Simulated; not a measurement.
## Band extrema and thermoelectric coefficients of Na2S

How do electrons and holes move in Na2S? Find the band edges, their curvature and the transport coefficients against doping.

Main program and level: unnamed code; DFT PBEsol, scalar-relativistic, plane waves, PAW; PAW set soft_1.

The database entry behind the starting cell differs from later determinations by our own check (about 0.15 % long), so it need not match the best structure at ambient conditions.

**1. The starting structure**

It takes space group Fm-3m (No. 225, cubic). Conventional cell: a = 6.547 Å, b = 6.547 Å, c = 6.547 Å, α = 90.00°, β = 90.00°, γ = 90.00°. Nearest to Na lie 4 S at 2.83 Å. S has 8 Na at 2.83 Å nearest. Farther neighbours and most contacts between anions are not listed.

Structure file:

```cif
data_structure
_symmetry_space_group_name_H-M 'P 1'
_symmetry_Int_Tables_number 1
_cell_length_a 4.6294
_cell_length_b 4.6294
_cell_length_c 4.6294
_cell_angle_alpha 60.000
_cell_angle_beta 60.000
_cell_angle_gamma 60.000
_cell_volume 70.16
loop_
_atom_site_label
_atom_site_type_symbol
_atom_site_fract_x
_atom_site_fract_y
_atom_site_fract_z
_atom_site_occupancy
Na1 Na 0.25000 0.25000 0.25000 1
Na2 Na 0.75000 0.75000 0.75000 1
S3 S 0.00000 0.00000 0.00000 1
```

**2. A first look on a coarse mesh**

A cheap first run: it tells metal from semiconductor and sets the mesh and the occupations of what follows.

File input.yaml:

```yaml
crystal:
  lattice:
    - [0.0, 3.2735, 3.2735]
    - [3.2735, 0.0, 3.2735]
    - [3.2735, 3.2735, 0.0]
  atoms:
    - { symbol: Na, position: [0.25, 0.25, 0.25] }
    - { symbol: Na, position: [0.75, 0.75, 0.75] }
    - { symbol: S, position: [0.0, 0.0, 0.0] }
kpoints:
  mp_grid: { grid: [6, 6, 6] }
hamiltonian:
  xc: pbesol
  pseudopotentials: { kind: paw, paw: { folder: soft_1 }, xc_functional: pbe }
scf:
  occupations: { method: gaussian, width: 0.05 }
output:
  forces: true
  stress: true
  eigenvalues: true
```

On the command line:

```sh
$ dft run input.yaml --threads 4 --pin off --max-ram 10240MiB --backend cpu --events-out ev --progress --plain --runs-dir out
```

Numbers of over 12 decimals in the logs are rounded to 6 here.

The program printed:

```text
Engine: dft, aarch64-unknown-linux-gnu
Pseudopotentials: kind: paw
Pseudopotential: Na, paw, valence charge 9, recommended cutoff 420 eV (normal), soft_1/Na.paw
Pseudopotential: S, paw, valence charge 6, recommended cutoff 420 eV (normal), soft_1/S.paw
Functional definition: PBEsol
  exchange = pbesol_x
  correlation = pbesol_c
Crystal: 3 atoms, lattice volume = 70.156 Å³
Basis set: ecut = 420 eV, 1363 PW (Γ), exchange–correlation on 64×64×64 points (8 copies of the dense FFT grid, shifted against one another)
Bands: 16, of which v1, the nominal top of the filled ones, is band 12 counted from 1 (11 counted from 0)
Symmetry: 48 space group operations
Space group: Fm-3m (ITA 225), of the structure as read, at distance tolerance 4.1e-5 Å
k-points: 16 of 216
Non-local potential: Na, projectors of the file, l = 0: 3, l = 1: 2, l = 2: 1
Non-local potential: S, projectors of the file, l = 0: 2, l = 1: 2, l = 2: 1
PAW form: soft (Blöchl's): semilocal exchange-correlation on the pseudo side does not see the compensation charge
PAW frozen core: Na, regenerated for the run's functional, and the local potential with it (the file was generated under x = pbe(κ = 0.804, μ = 0.219515), c = pbe(β = 0.066725))
PAW frozen core: S, regenerated for the run's functional, and the local potential with it (the file was generated under x = pbe(κ = 0.804, μ = 0.219515), c = pbe(β = 0.066725))
PAW one-centre angular grid: Na, 110 points (default); XC on 64 Gauss nodes
PAW one-centre angular grid: S, 110 points (default); XC on 64 Gauss nodes
Initial density: superposition of atomic densities (chi_scale 0.1, normalization cell, long waves kept (reshape's long-wave potential 0.00 eV rms))
Initial wavefunctions: pseudopotential atomic-orbital guess
Functional: x = pbesol(κ = 0.804, μ = 0.123457), c = pbesol(β = 0.046)
SCF iter   1: F=—  HF=-3840.094741 eV  |F-HF|=—  |Δ(HF+E_count)|=         —  Δρ=3.79e-2  dr2=7.16e-1  ethr=3.10e-3  ⟨swp⟩=6.1  Hψ=1443  notcnv=0
preconditioner: auto → none  [insulator: Δε(μ)=2.185 eV  Ē_g=9.335 eV  σ=0.050 eV  W_gap=1.00  n_scr=14 (ndim 8)  ℏωp=12.5 eV  f_vac=0.000  D(μ)=0.00/eV (n_scr^D=0)  ε∞_Penn≈2.8]
SCF iter   2: F=—  HF=-3839.839455 eV  |F-HF|=—  |Δ(HF+E_count)|=   2.55e-1  Δρ=9.12e-3  dr2=7.78e-2  ethr=2.98e-3  ⟨swp⟩=2.1  Hψ=609  notcnv=0
SCF iter   3: F=—  HF=-3839.841915 eV  |F-HF|=—  |Δ(HF+E_count)|=   2.46e-3  Δρ=3.53e-3  dr2=8.66e-3  ethr=3.24e-4  ⟨swp⟩=2.0  Hψ=353  notcnv=0
SCF iter   4: F=—  HF=-3839.843984 eV  |F-HF|=—  |Δ(HF+E_count)|=   2.07e-3  Δρ=1.09e-3  dr2=2.11e-3  ethr=3.61e-5  ⟨swp⟩=2.0  Hψ=384  notcnv=0
SCF iter   5: F=—  HF=-3839.843681 eV  |F-HF|=—  |Δ(HF+E_count)|=   3.03e-4  Δρ=1.38e-4  dr2=1.37e-5  ethr=8.79e-6  ⟨swp⟩=2.0  Hψ=320  notcnv=0
SCF iter   6: F=—  HF=-3839.843644 eV  |F-HF|=—  |Δ(HF+E_count)|=   3.77e-5  Δρ=4.26e-5  dr2=3.52e-6  ethr=5.69e-8  ⟨swp⟩=2.0  Hψ=320  notcnv=0
SCF iter   7: F=—  HF=-3839.843643 eV  |F-HF|=—  |Δ(HF+E_count)|=   4.53e-7  Δρ=8.26e-6  dr2=1.31e-7  ethr=1.46e-8  ⟨swp⟩=2.0  Hψ=309  notcnv=0
SCF iter   8: F=-3839.843643 eV  HF=-3839.843643 eV  |F-HF|=1.39e-10  |Δ(HF+E_count)|=   1.95e-8  Δρ=6.05e-7  dr2=5.06e-10  ethr=4.17e-10  ⟨swp⟩=5.4  Hψ=949  notcnv=0
SCF 1 converged in 8 iterations: F = -3839.843643 eV  dr2 = 5.06e-10
  greatest PAW one-centre occupation: 0.999 electrons in one spin orbital (limit 2), on the Na atom at site 1 (counted from 0), in its partial waves of l = 0
SCF converged after 8 iterations
Free energy (F): -3839.843643 eV
Harris-Foulkes:  -3839.843643 eV  (|F-HF|=1.39e-10)
Internal energy: -3839.843643 eV  (E = F + TS)
E sigma→0 (E₀):  -3839.843643 eV
Fermi energy:    3.053336 eV
--- Per-component energies (eV) ---
  E_band       = -443.409115
  E_kinetic    = 332.930804
  E_local      = -3136.743211  (includes V_loc(G=0)·N_el)
  E_nonlocal   = 592.005682
  E_hartree    = 1075.577822
  E_xc         = -161.705213
  E_vxc        = -177.926597  (∫ρ·V_xc dr)
  E_paw        = -1159.128153  (= ΣΔE_a)
  E_vpaw       = -204.831747  (= ΣTr[D̂ρ^β])
  E_aug_tail   = 0.000048  (compensation charges beyond the density's cutoff)
  E_ewald      = -1382.952759
  E_core_change = 0.171337  (= ΣΔE_core)
  E_smearing   = -0.000000  (= −TS)
  E_closure    = -0.000000  (closes the sum)
  Σ components = -3839.843643   (vs F -3839.843643, Δ=0.00e0)
--- Forces (eV/Å), atoms counted from 1 ---
  atom   1  Na    -0.00000000     0.00000000    -0.00000000
  atom   2  Na    -0.00000000     0.00000000     0.00000000
  atom   3  S     -0.00000000    -0.00000000    -0.00000000
  max |Σ_I F_I| component: 3.01e-17 eV/Å
--- Stress (GPa, compression-positive) ---
       -0.588208      -0.000000       0.000000
       -0.000000      -0.588208      -0.000000
        0.000000      -0.000000      -0.588208
  P = ⅓ Tr σ = -0.5882 GPa (-5.882 kbar)
--- Band table (eV; the first three rows and the last of 16) ---
  k-point 0: bands = [... 8 lower, -8.2479, 1.8721, 1.8721, 1.8721, 4.2334, 9.5050, 9.5050, 9.5050]
  k-point 1: bands = [... 8 lower, -8.1887, 1.2730, 1.8370, 1.8370, 5.0075, 9.1418, 9.6023, 9.6023]
  k-point 2: bands = [... 8 lower, -8.0661, 0.5034, 1.7700, 1.7700, 6.1105, 8.5059, 9.1580, 9.1580]
  k-point 15: bands = [... 8 lower, -7.9250, 0.6041, 1.1059, 1.3068, 6.2241, 8.4179, 9.5793, 9.6243]
```

It took 1.5 s on 4 threads of Arm Neoverse V1, shared host; peak memory 0.29 GiB; 2.1 s of CPU time.

Numbers from this step:

```yaml
free_energy: -3839.8436 eV
pressure: -0.5882 GPa
energy_per_atom: -1279.9479 eV
volume_per_atom: 23.39 Å³/atom
vbm_k: 0, 0, 0
cbm_k: 0, 0, 0
gap_on_the_ground_state_mesh: 2.361 eV
direct_gap_on_the_ground_state_mesh: 2.361 eV
```

The cell starts near rest (-0.6 GPa), and the mesh shows a gap of 2.36 eV.

**3. The cell as tabulated**

The cell keeps its given size, so that the results do not carry the functional's error in volume. Symmetry or small forces leave the ions in place.

input.yaml, the sections that differ from step 2:

```yaml
kpoints:
  mp_grid: { grid: [8, 8, 8] }
scf:
  occupations: { method: gaussian, width: 0.02 }
output:
  forces: true
  stress: true
  eigenvalues: true
  populations: true
  write_density: true
  write_potential: true
  elf: true
  volumetric_format: npy
# crystal, hamiltonian: as in step 2
```

The program printed:

```text
[...]
Crystal: 3 atoms, lattice volume = 70.156 Å³
Basis set: ecut = 420 eV, 1363 PW (Γ), exchange–correlation on 64×64×64 points (8 copies of the dense FFT grid, shifted against one another)
Bands: 16, of which v1, the nominal top of the filled ones, is band 12 counted from 1 (11 counted from 0)
Symmetry: 48 space group operations
[...]
k-points: 29 of 512
[...]
SCF iter   1: F=—  HF=-3840.094629 eV  |F-HF|=—  |Δ(HF+E_count)|=         —  Δρ=3.78e-2  dr2=7.16e-1  ethr=3.10e-3  ⟨swp⟩=6.0  Hψ=2617  notcnv=0
[...]
SCF iter   8: F=-3839.843753 eV  HF=-3839.843753 eV  |F-HF|=1.38e-10  |Δ(HF+E_count)|=   1.88e-8  Δρ=5.90e-7  dr2=4.89e-10  ethr=4.17e-10  ⟨swp⟩=10.1  Hψ=3030  notcnv=0
SCF 1 converged in 8 iterations: F = -3839.843753 eV  dr2 = 4.89e-10
[...]
SCF converged after 8 iterations
Free energy (F): -3839.843753 eV
[...]
Internal energy: -3839.843753 eV  (E = F + TS)
E sigma→0 (E₀):  -3839.843753 eV
Fermi energy:    3.052674 eV
[...]
--- Stress (GPa, compression-positive) ---
       -0.588295       0.000000      -0.000000
        0.000000      -0.588295      -0.000000
       -0.000000      -0.000000      -0.588295
  P = ⅓ Tr σ = -0.5883 GPa (-5.883 kbar)
--- Band table (eV; the first three rows and the last of 29) ---
  k-point 0: bands = [... 8 lower, -8.2482, 1.8719, 1.8719, 1.8719, 4.2332, 9.5049, 9.5049, 9.5049]
  k-point 1: bands = [... 8 lower, -8.2137, 1.4882, 1.8512, 1.8512, 4.7197, 9.2853, 9.5981, 9.5981]
  k-point 2: bands = [... 8 lower, -8.1284, 0.8491, 1.8027, 1.8027, 5.6018, 8.8183, 9.4193, 9.4193]
  k-point 28: bands = [... 8 lower, -7.9249, 0.8416, 0.8416, 1.2759, 6.5403, 9.0192, 9.0192, 9.0316]
--- Löwdin populations: 3 sites ---
  site symbol       q [e]
     0     Na      8.3835
     1     Na      8.3835
     2      S      7.1446
  spilling = 0.003684 (of n_electrons = 24.000000)
```

Run time: 0.89 s. Hardware: 4 threads; peak memory 0.33 GiB; 2.9 s of CPU time.

Numbers from this step:

* free energy: -3839.8438 eV
* pressure: -0.5883 GPa

Valence density in the ac plane of a cell with a along [110], b along [-110] and c along [001] of the cube at fractional y = 0.000, with atoms of Na and S within 0.2 Å of it. It is the smooth field of the valence electrons, not physical close to the nuclei.

Ten steps, logarithmic in the rise over the least value, from '_' (0 e/Å³) to '@' (20 e/Å³), each cell a mean:
```
------::__________..::----------::__________..::----
----::..__________..::--------::..__________..::----
::::......::====..__..::::::::......::====..__..::::
....____::**@@%%==..__........____::**@@%%==..__....
________::##@@@@++..______________::##@@@@++..______
________..++##**::________________..++##**::________
__________..::::____________________..::::__________
____________________________________________________
____________________________________________________
____________________________________________________
____________________________________________________
__________::====..__________________::====..________
________::**@@%%==________________::**@@%%==________
________::##@@@@++..______________::##@@@@++..______
......__..++##**--__............__..++##**--__......
----::..__..::::......::------::..__..::::......::--
------..__________..::----------..__________..::----
::----::..________..::----::----::..________..::----
```
Columns run along a (9.3 Å), rows up along c (6.5 Å), edges of the conventional cell, whose origin can differ from the input's. Atoms in or near the plane, at fractional coordinates: Na at (0.25, 0.25), Na at (0.75, 0.25), Na at (0.25, 0.75), Na at (0.75, 0.75), S at (0.00, 0.00), S at (0.50, 0.00).

ELF in the ac plane of a cell with a along [110], b along [-110] and c along [001] of the cube at fractional y = 0.000, with atoms of Na and S within 0.2 Å of it. It is the smooth field of the valence electrons, not physical close to the nuclei.

Values, 10 rows by 16 columns, each cell a mean:
```
0.51 0.83 0.56 0.09 0.06 0.39 0.81 0.61 0.51 0.83 0.56 0.09 0.06 0.39 0.81 0.61
0.82 0.67 0.15 0.37 0.42 0.16 0.53 0.81 0.82 0.67 0.15 0.37 0.42 0.16 0.53 0.81
0.50 0.22 0.17 0.49 0.44 0.31 0.13 0.45 0.50 0.22 0.17 0.49 0.44 0.31 0.13 0.45
0.08 0.03 0.05 0.28 0.33 0.09 0.02 0.07 0.08 0.03 0.05 0.28 0.33 0.09 0.02 0.07
0.01 0.02 0.03 0.03 0.03 0.03 0.02 0.02 0.01 0.02 0.03 0.03 0.03 0.03 0.02 0.02
0.02 0.02 0.02 0.03 0.04 0.02 0.02 0.02 0.02 0.02 0.02 0.03 0.04 0.02 0.02 0.02
0.15 0.05 0.07 0.40 0.44 0.17 0.03 0.12 0.15 0.05 0.07 0.40 0.44 0.17 0.03 0.12
0.61 0.33 0.17 0.48 0.44 0.30 0.19 0.58 0.61 0.33 0.17 0.48 0.44 0.30 0.19 0.58
0.83 0.75 0.24 0.26 0.32 0.14 0.64 0.83 0.83 0.75 0.24 0.26 0.32 0.14 0.64 0.83
0.33 0.81 0.64 0.14 0.06 0.49 0.84 0.50 0.33 0.81 0.64 0.14 0.06 0.49 0.84 0.50
```
Columns run along a (9.3 Å), rows up along c (6.5 Å), edges of the conventional cell, whose origin can differ from the input's. Atoms in or near the plane, at fractional coordinates: Na at (0.25, 0.25), Na at (0.75, 0.25), Na at (0.25, 0.75), Na at (0.75, 0.75), S at (0.00, 0.00), S at (0.50, 0.00).

Electrostatic potential energy in the ac plane of a cell with a along [110], b along [-110] and c along [001] of the cube at fractional y = 0.000, with atoms of Na and S within 0.2 Å of it. With pseudopotentials it is smooth inside the atoms' cores, unlike the true potential.

Ten even steps from '0' (-71 eV) to '9' (7 eV), each cell a mean:
```
44799999998544479999999854
56999999999855699999999985
89999867899998999986789999
99998401799999999840179999
99998200699999999820069999
99998624899999999862489999
99999888999999999988899999
99999999999999999999999999
99999999999999999999999999
99999999999999999999999999
99999999999999999999999999
99999867899999999986789999
99998401799999999840179999
99998200699999999820069999
99999624899999999962489999
78999988999977899998899997
45899999999644589999999964
54799999998545479999999854
```
Columns run along a (9.3 Å; values clipped at the 3rd and 97th percentile), rows up along c (6.5 Å), edges of the conventional cell, whose origin can differ from the input's. Atoms in or near the plane, at fractional coordinates: Na at (0.25, 0.25), Na at (0.75, 0.25), Na at (0.25, 0.75), Na at (0.75, 0.75), S at (0.00, 0.00), S at (0.50, 0.00).

**4. Bands over the whole zone**

Transport needs the bands over the whole zone. They are solved at fixed density on 12×12×12 points, with empty bands.

input.yaml, the sections that differ from step 3:

```yaml
kpoints:
  mp_grid: { grid: [8, 8, 8] }
  band_path:
    path:
      - [[0.0, 0.0, 0.0], [0.5, 0.0, 0.5], [0.625, 0.25, 0.625]]
      - [[0.375, 0.375, 0.75], [0.0, 0.0, 0.0], [0.5, 0.5, 0.5], [0.5, 0.25, 0.75], [0.5, 0.0, 0.5]]
    npoints: 8
scf:
  occupations: { method: gaussian, width: 0.01 }
  n_extra_bands: 9
output:
  eigenvalues: true
  boltztrap: { nscf_kmesh: [12, 12, 12] }
checkpoint:
  read: start.run
  write: ck
  compress: false
  write_wavefunctions: false
  write_every: 100000
# crystal, hamiltonian: as in step 3
```

The program printed:

```text
Warning: checkpoint.read: basis.xc_grid differs: saved 2, current 1 (points along each axis for each point of the dense box; where the key is left out runs that use forces, runs that use the stress, dielectric runs by a finite field, finite-displacement phonons, runs of phonons.displacement_patterns under a GGA or a meta-GGA, phonons by method: dfpt, dielectric runs by the response, runs on support functions, runs on [...]
[...]
Crystal: 3 atoms, lattice volume = 70.156 Å³
Basis set: ecut = 420 eV, 1363 PW (Γ)
Bands: 21, of which v1, the nominal top of the filled ones, is band 12 counted from 1 (11 counted from 0)
Symmetry: 48 space group operations
[...]
k-points: 29 of 512
[...]
iter 1 solved again at ethr=6.45e-7 eV; its pass at ethr=3.10e-3 eV (dr2=1.55e-4 eV) is discarded
SCF iter   1: F=—  HF=-3839.843800 eV  |F-HF|=—  |Δ(HF+E_count)|=         —  Δρ=2.13e-6  dr2=1.22e-9  ethr=6.45e-7  ⟨swp⟩=3.0  Hψ=4929  notcnv=0
eigensolver tolerance schedule: the retry pair's looser diagonalisation over-reported the residual by 127067.62 of it (diagonalisation noise at an unbounded share of the residual, at the tolerance the schedule requests for it); recorded, not acted on — ethr = c·dr2/N_el stays at c = 1.0e-1
[...]
SCF iter   2: F=—  HF=-3839.843800 eV  |F-HF|=—  |Δ(HF+E_count)|=   9.30e-8  Δρ=1.78e-6  dr2=2.21e-9  ethr=5.08e-12  ⟨swp⟩=6.0  Hψ=2306  notcnv=0
SCF iter   3: F=-3839.843800 eV  HF=-3839.843800 eV  |F-HF|=1.97e-10  |Δ(HF+E_count)|=  2.96e-10  Δρ=8.98e-7  dr2=2.89e-10  ethr=5.08e-12  ⟨swp⟩=1.0  Hψ=1441  notcnv=0
SCF 1 converged in 3 iterations: F = -3839.843800 eV  dr2 = 2.89e-10
[...]
NSCF: frozen V_eff on 50 k-points
[...]
SCF converged after 3 iterations
Free energy (F): -3839.843800 eV
[...]
Internal energy: -3839.843800 eV  (E = F + TS)
E sigma→0 (E₀):  -3839.843800 eV
Fermi energy:    3.052592 eV
[...]
--- Band table (eV; the first three rows and the last of 29) ---
  k-point 0: bands = [... 8 lower, -8.2482, 1.8719, 1.8719, 1.8719, 4.2333, 9.5049, 9.5049, 9.5049, ... 5 higher]
  k-point 1: bands = [... 8 lower, -8.2137, 1.4881, 1.8511, 1.8511, 4.7198, 9.2853, 9.5981, 9.5981, ... 5 higher]
  k-point 2: bands = [... 8 lower, -8.1285, 0.8490, 1.8026, 1.8026, 5.6018, 8.8183, 9.4193, 9.4193, ... 5 higher]
  k-point 28: bands = [... 8 lower, -7.9250, 0.8416, 0.8416, 1.2758, 6.5403, 9.0192, 9.0192, 9.0316, ... 5 higher]
```

Elapsed: 1.9 s, on 4 threads; peak memory 0.31 GiB.

Electronic bands along the path, in eV, zero at the Fermi level of the run; v1 is the highest filled band, c1 the lowest empty one:

```csv
point,v3,v2,v1,c1,c2,c3,c4
Γ,-1.18,-1.18,-1.18,1.18,6.45,6.45,6.45
halfway,-2.17,-1.43,-1.43,2.77,5.46,5.76,7.22
X,-2.67,-1.65,-1.65,2.51,4.75,7.20,8.46
halfway,-2.60,-1.80,-1.62,2.72,4.93,7.01,7.98
U,-2.42,-2.13,-1.54,3.22,5.16,6.61,7.32
jump to K,-2.42,-2.13,-1.54,3.22,5.16,6.61,7.32
halfway,-2.29,-1.57,-1.24,3.09,5.51,5.86,6.53
Γ,-1.18,-1.18,-1.18,1.18,6.45,6.45,6.45
halfway,-2.20,-1.25,-1.25,2.55,5.77,6.37,6.37
L,-2.85,-1.31,-1.31,3.52,5.12,5.86,5.86
halfway,-2.62,-1.81,-1.46,4.05,4.45,6.16,6.51
W,-2.21,-2.21,-1.78,3.49,5.97,5.97,5.98
halfway,-2.54,-1.83,-1.71,2.92,5.11,6.83,7.06
X,-2.67,-1.65,-1.65,2.51,4.75,7.20,8.46
```

The electronic bands as a text plot (rows in eV, shown from -2.8 to 5.9 only):

```
    5.7 |    +++++              +           +++  +       + ++
    5.3 |     ++++       ++                    ++       +
    5.0 |         +++ +++  +  ++                 +++   +     ++++
    4.6 |            +      ++                      + +
    4.2 |                   ++                       ++
    3.9 |                  +  ++                    +  +
    3.5 |                                       ++++    ++++
    3.1 |                ++     +              +            +
    2.8 |     +++++    ++                    ++              +++
    2.4 |    +     ++++          ++         +                   +
    2.0 |                          ++      +
    1.7 |  ++                            ++
    1.3 |++                          ++++
    1.0 |
    0.6 |
    0.2 |
   -0.1 |
   -0.5 |
   -0.9 |
   -1.2 |*****              **************************
   -1.6 |  ** **************    *  **    **         ******  *****
   -1.9 |    *         ***  **** **        *          *** ****
   -2.3 |     ****       ********           ***         *****
   -2.7 |         *******                      *********     ****
         Γ           X  U|K            Γ         L        W     X
```

On this path the gap is direct, 2.36 eV, with the valence top at Γ and the conduction bottom at Γ.

(Continued in part 2 of 2.)

[Launcher and loader lines and one remark on files are left out of these logs.]

[Logs are printed without paths, hosts, clocks, repeated set-up lines and the standing remarks that a program may print on its own settings, such as how far it seeks lower states.]

[Hosts, paths, dates, database ids (printed as entryN), source tags and the programs' standing remarks are cut or masked in the printed files.]
